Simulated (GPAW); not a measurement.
Entries from a set of simulations; values are calculated unless marked as measured. Some values are withheld and marked by numbers in brackets.

**Monolayer GaS, strain -1 %: surface electronic structure**

The cell holds 4 atoms: 2 S and 2 Ga. Its edges and angles: a = 3.549 Å, b = 3.549 Å, c = 19.650 Å, α = 90.0°, β = 90.0°, γ = 120.0°. It derives from GaS. How the cell was made: sheets cut from a layered crystal; 1 sheet; biaxial strain (%): -1.; then relaxed. Regions: L1, 1 atom (1 S); L2, 1 atom (1 Ga); L3, 1 atom (1 Ga); rest, 1 atom (1 S). Vacuum lies along c.

| Quantity | Value |
| --- | --- |
| method | DFT, PBEsol, PAW datasets of GPAW, plane waves, scalar-relativistic |
| program | GPAW 26.7.0 |
| settings of one run | cutoff 420 eV, 12×12×1 k-mesh, Fermi-Dirac occupations, smearing width 0.02 eV, gpaw pw, DOS method Gaussian, spectral half width 0.08 eV, supercell matrix ([1, 0, 0], [0, 1, 0], [0, 0, 1]), primitive lattice ([3.54915, 0.0, 0.0], [-1.774575, 3.073654, 0.0], [0.0, 0.0, 19.65]) Å, weights of the smooth orbitals' Fourier coefficients, renormalised |
| cost | 2 runs, 2.2 min in all on 2 MPI ranks of Intel Xeon at 2.80GHz (Skylake/Cascade Lake), shared host (the runs of this entry) |
| notes | The affinity uses the Kohn–Sham gap, which is too small, so the true affinity is lower and the true ionisation potential usually higher. |
| ionisation potential | 6.38 eV |
| electron affinity (Kohn–Sham) | 3.82 eV |

The valence top of monolayer GaS, strain -1 % lies 6.38 eV below the vacuum and the lowest empty level 3.82 eV. The gap on the path is indirect, from a point between K and Γ to M.

**Bands by layer and vacuum level of monolayer GaS, strain +2 %**

The cell holds 4 atoms: 2 S and 2 Ga. Cell: a = 3.657 Å, b = 3.657 Å, c = 19.650 Å, α = 90.0°, β = 90.0°, γ = 120.0°. It derives from GaS. How the cell was made: sheets cut from a layered crystal; 1 sheet; biaxial strain (%): 2.; then relaxed. Regions: L1, 1 atom (1 S); L2, 1 atom (1 Ga); L3, 1 atom (1 Ga); rest, 1 atom (1 S). Vacuum lies along c.

```xyz
4
Lattice="3.6567 0.0000 0.0000 -1.8283 3.1668 0.0000 0.0000 0.0000 19.6500" Properties=species:S:1:pos:R:3
S     1.8283    1.0556   12.1142
Ga    0.0000    2.1112   11.0489
Ga    0.0000    2.1112    8.6011
S     1.8283    1.0556    7.5358
```

- method: DFT, PBEsol, PAW datasets of GPAW, plane waves, scalar-relativistic
- program: GPAW 26.7.0
- settings of one run: cutoff 420 eV, 12×12×1 k-mesh, Fermi-Dirac occupations, smearing width 0.02 eV, gpaw pw, DOS method Gaussian, spectral half width 0.15 eV, supercell matrix ([1, 0, 0], [0, 1, 0], [0, 0, 1]), primitive lattice ([3.6567, 0.0, 0.0], [-1.82835, 3.166795, 0.0], [0.0, 0.0, 19.65]) Å, weights of the smooth orbitals' Fourier coefficients, renormalised
- cost: 2 runs, 2.5 min in all on 2 MPI ranks of Intel Xeon at 2.80GHz (Skylake/Cascade Lake), shared host (the runs of this entry)
- notes: The affinity uses the Kohn–Sham gap, which is too small, so the true affinity is lower and the true ionisation potential usually higher.
- ionisation potential: 6.20 eV
- electron affinity (Kohn–Sham): [1]

Q: Give the missing entries.

[1] electron affinity (Kohn–Sham) (GaS): 4.06 eV. The valence top of monolayer GaS, strain +2 % lies 6.20 eV below the vacuum and the lowest empty level 4.06 eV.

[Logs are printed without paths, hosts, clocks, repeated set-up lines and the standing remarks that a program may print on its own settings, such as how far it seeks lower states.]

[Hosts, paths, dates, database ids (printed as entryN), source tags and the programs' standing remarks are cut or masked in the printed files.]

[Maps of the electrostatic potential energy from the unnamed code leave out the sawtooth potential of an applied field or a dipole correction, so their vacuum need not be flat; work functions include it.]
